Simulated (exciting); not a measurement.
# Core excitons at the Zr L₃ edge of SrZrO3

Wanted: the near-edge spectrum and the bound core excitons at the Zr L₃ edge of SrZrO3.

Calculated with exciting sodium; X-ray absorption, core-level Bethe-Salpeter equation, exchange and statically screened direct term, Tamm-Dancoff, all-electron LAPW+lo LDA.

**1. Starting point**

The structure is tetragonal, space group P4mm (No. 99). Conventional cell: a = 4.177 Å, b = 4.177 Å, c = 4.275 Å, α = 90.00°, β = 90.00°, γ = 90.00°. Zr has 6 O at 2.03 to 2.25 Å nearest. Sr has 12 O at 2.68 to 3.34 Å nearest. Nearest to O lie 2 Zr at 2.10 Å and 4 Sr at 2.68 to 3.34 Å. Nearest to O lie 2 Zr at 2.03 to 2.25 Å and 4 Sr at 2.97 Å. Farther neighbours and most contacts between anions are not listed.

Structure file:

```cif
data_structure
_symmetry_space_group_name_H-M 'P4mm'
_symmetry_Int_Tables_number 99
_cell_length_a 4.1769
_cell_length_b 4.1769
_cell_length_c 4.2750
_cell_angle_alpha 90.000
_cell_angle_beta 90.000
_cell_angle_gamma 90.000
_cell_volume 74.58
loop_
_atom_site_label
_atom_site_type_symbol
_atom_site_symmetry_multiplicity
_atom_site_Wyckoff_symbol
_atom_site_fract_x
_atom_site_fract_y
_atom_site_fract_z
_atom_site_occupancy
Zr1 Zr 1 a 0.00000 0.00000 0.00460 1
Sr1 Sr 1 b 0.50000 0.50000 0.55898 1
O1 O 2 c 0.00000 0.50000 0.95071 1
O2 O 1 a 0.00000 0.00000 0.47900 1
```

Differences between curves are given as r.m.s. difference over r.m.s. height.

**2. Ground state**

The species files are the program's own, with muffin-tin radii set in the input.

The input, input.xml:

```
<input>
  <title>SrZrO3</title>
  <structure speciespath="." autormt="false" epslat="1.0e-5">
    <crystal>
      <basevect>7.8931233492 0.0000000000 0.0000000000</basevect>
      <basevect>0.0000000000 7.8931233492 0.0000000000</basevect>
      <basevect>0.0000000000 0.0000000000 8.0785565046</basevect>
    </crystal>
    <species speciesfile="Zr.xml" rmt="2.155">
      <atom coord="0.0000000000 0.0000000000 0.0045990000"/>
    </species>
    <species speciesfile="Sr.xml" rmt="2.371">
      <atom coord="0.5000000000 0.5000000000 0.5589840000"/>
    </species>
    <species speciesfile="O.xml" rmt="1.562">
      <atom coord="0.0000000000 0.5000000000 0.9507080000"/>
      <atom coord="0.5000000000 0.0000000000 0.9507080000"/>
      <atom coord="0.0000000000 0.0000000000 0.4790020000"/>
    </species>
  </structure>
  <groundstate do="fromscratch" xctype="LDA_PW" ngridk="4 4 4" rgkmax="7" gmaxvr="14" nempty="8" swidth="0.001" maxscl="100" epsengy="1e-5"/>
</input>
```

Command:

```sh
OMP_NUM_THREADS=1 mpirun -n 4 exciting
```

The log of the run:

```text
EXCITING SODIUM started
********************************************************************************
* Ground-state run starting from atomic densities                              *
********************************************************************************
+ Starting initialization                                                      +
 Lattice vectors (cartesian) :
      7.8931233492      0.0000000000      0.0000000000
      0.0000000000      7.8931233492      0.0000000000
      0.0000000000      0.0000000000      8.0785565046
 Reciprocal lattice vectors (cartesian) :
      0.7960328287      0.0000000000      0.0000000000
      0.0000000000      0.7960328287      0.0000000000
      0.0000000000      0.0000000000      0.7777608913
 Unit cell volume                           :     503.3053495631
 Brillouin zone volume                      :       0.4928423941
 Species :    1 (Zr)
     parameters loaded from                 :    Zr.xml
     name                                   :    zirconium
     nuclear charge                         :     -40.00000000
     electronic charge                      :      40.00000000
     atomic mass                            :  166291.17910000
     muffin-tin radius                      :       2.15500000
     # of radial points in muffin-tin       :     400
     atomic positions (lattice) :
       1 :   0.00000000  0.00000000  0.00000000
 Species :    2 (Sr)
     parameters loaded from                 :    Sr.xml
     name                                   :    strontium
     nuclear charge                         :     -38.00000000
     electronic charge                      :      38.00000000
     atomic mass                            :  159721.48900000
     muffin-tin radius                      :       2.37100000
     # of radial points in muffin-tin       :     400
     atomic positions (lattice) :
       1 :   0.50000000  0.50000000  0.55438500
 Species :    3 (O)
     parameters loaded from                 :    O.xml
     name                                   :    oxygen
     nuclear charge                         :      -8.00000000
     electronic charge                      :       8.00000000
     atomic mass                            :   29165.12203000
     muffin-tin radius                      :       1.56200000
     # of radial points in muffin-tin       :     250
     atomic positions (lattice) :
       1 :   0.00000000  0.50000000  0.94610900
       2 :   0.50000000  0.00000000  0.94610900
       3 :   0.00000000  0.00000000  0.47440300
 Total number of atoms per unit cell        :       5
 Spin treatment                             :    spin-unpolarised
 Number of Bravais lattice symmetries       :      16
 Number of crystal symmetries               :       8
 k-point grid                               :       4    4    4
 Total number of k-points                   :      24
 k-point set is reduced with crystal symmetries
 R^MT_min * |G+k|_max (rgkmax)              :       7.00000000
 Species with R^MT_min                      :       3 (O)
 Maximum |G+k| for APW functions            :       4.48143406
 Maximum |G| for potential and density      :      14.00000000
 G-vector grid sizes                        :      36    36    40
 Total number of G-vectors                  :   23305
 Maximum angular momentum used for
     APW functions                          :       8
     computing H and O matrix elements      :       8
     potential and density                  :       8
     inner part of muffin-tin               :       2
 Total nuclear charge                       :    -102.00000000
 Total electronic charge                    :     102.00000000
 Total core charge                          :      62.00000000
 Total valence charge                       :      40.00000000
 Number of empty states                     :       8
 Total number of valence states             :      29
 Maximum Hamiltonian size                   :     813
 Maximum number of plane-waves              :     780
 Total number of local-orbitals             :      33
 Exchange-correlation type                  :       3
     Perdew-Wang, Phys. Rev. B 45, 13244 (1992)
 Smearing scheme                            :    Gaussian
 Smearing width                             :       0.00100000
 Using multisecant Broyden potential mixing
+ Ending initialization                                                        +
********************************************************************************
* Groundstate module started                                                   *
********************************************************************************
 Output level for this task is set to normal
+ Self-consistent loop started                                                 +
 Density and potential initialised from atomic data
+ SCF iteration number :    1                                                  +
 Total energy                               :     -6994.23852373
 _______________________________________________________________
 Fermi energy                               :         0.18858365
 Kinetic energy                             :      7211.99203046
 Coulomb energy                             :    -13969.23926014
 Exchange energy                            :      -228.09160430
 Correlation energy                         :        -8.89968976
 DOS at Fermi energy (states/Ha/cell)       :         0.00000000
 Electron charges :
     core                                   :        62.00000000
     core leakage                           :         0.00018814
     valence                                :        40.00000000
     interstitial                           :         7.43259200
     charge in muffin-tin spheres :
                  atom     1    Zr          :        36.30925264
                  atom     2    Sr          :        35.42399271
                  atom     3     O          :         7.62116091
                  atom     4     O          :         7.62116091
                  atom     5     O          :         7.59184083
     total charge in muffin-tins            :        94.56740800
     total charge                           :       102.00000000
 Estimated fundamental gap                  :         0.23579751
        valence-band maximum at   15      0.5000  0.0000  0.5000
     conduction-band minimum at    1      0.0000  0.0000  0.0000
[... further iterations ...]
| Convergence targets achieved. Performing final SCF iteration                 +
 Total energy                               :     -6996.32048038
 _______________________________________________________________
 Fermi energy                               :         0.25372022
 Kinetic energy                             :      7207.52960380
 Coulomb energy                             :    -13967.66551550
 Exchange energy                            :      -227.32051603
 Correlation energy                         :        -8.86405265
 DOS at Fermi energy (states/Ha/cell)       :         0.00000000
 Electron charges :
     core                                   :        62.00000000
     core leakage                           :         0.00018336
     valence                                :        40.00000000
     interstitial                           :         8.56401533
     charge in muffin-tin spheres :
                  atom     1    Zr          :        36.78005464
                  atom     2    Sr          :        35.57506051
                  atom     3     O          :         7.03449152
                  atom     4     O          :         7.03449152
                  atom     5     O          :         7.01188648
     total charge in muffin-tins            :        93.43598467
     total charge                           :       102.00000000
 Estimated fundamental gap                  :         0.11799730
        valence-band maximum at   15      0.5000  0.0000  0.5000
     conduction-band minimum at    1      0.0000  0.0000  0.0000
+ Self-consistent loop stopped                                                 +
 STATE.OUT is written
********************************************************************************
* Groundstate module stopped                                                   *
********************************************************************************
 Total time spent (seconds)                 :       105.54
| EXCITING SODIUM stopped                                                      =
```

It took 1.8 min on 4 MPI ranks of Intel Xeon at 2.70GHz, shared host.

The mesh shows a gap of 3.21 eV. Core levels (Dirac, from the valence top):

```tsv
atom	level	energy (eV)
Zr	2s1/2	-2457.7
Zr	2p1/2	-2250.8
Zr	2p3/2	-2165.2
Zr	3s1/2	-395.8
Zr	3p1/2	-318.7
Zr	3p3/2	-305.1
Zr	3d3/2	-168.7
Zr	3d5/2	-166.2
```

**3. A richer basis for the empty states**

Each species file gets more local orbitals, built from u and its energy derivative at 0.15 Ha and u at 0.9 Ha.

input.xml is that of step 2.

The input, SPECIES.xml, added lines:

```
<lo l="L">  <!-- L = 0, 1, 2 -->
  <wf matchingOrder="0" trialEnergy="0.1500" searchE="false"/>
  <wf matchingOrder="1" trialEnergy="0.1500" searchE="false"/>
  <wf matchingOrder="0" trialEnergy="0.9000" searchE="false"/>
</lo>
```

Command:

```sh
OMP_NUM_THREADS=1 mpirun -n 4 exciting
```

The log of the run:

```text
EXCITING SODIUM started
********************************************************************************
* Ground-state run starting from atomic densities                              *
********************************************************************************
+ Starting initialization                                                      +
[... lattice and species ...]
 Spin treatment                             :    spin-unpolarised
 Number of Bravais lattice symmetries       :      16
[...]
valence-band maximum at   15      0.5000  0.0000  0.5000
     conduction-band minimum at    1      0.0000  0.0000  0.0000
+ Self-consistent loop stopped                                                 +
 STATE.OUT is written
********************************************************************************
* Groundstate module stopped                                                   *
********************************************************************************
 Total time spent (seconds)                 :       115.32
| EXCITING SODIUM stopped                                                      =
[key lines of the parts left out:]
Total energy                               :     -6996.32160958
Fermi energy                               :         0.25393452
```

Wall time 1.9 min (4 MPI ranks).

Against the first ground state the total energy moves by -6 meV an atom and the gap by 0.00 eV.

(Continued in part 2 of 3.)

[Banner, clock and machine lines of the logs are left out without a mark of their own.]

[Logs are printed without paths, hosts, clocks, repeated set-up lines and the standing remarks that a program may print on its own settings, such as how far it seeks lower states.]

[Hosts, paths, dates, database ids (printed as entryN), source tags and the programs' standing remarks are cut or masked in the printed files.]
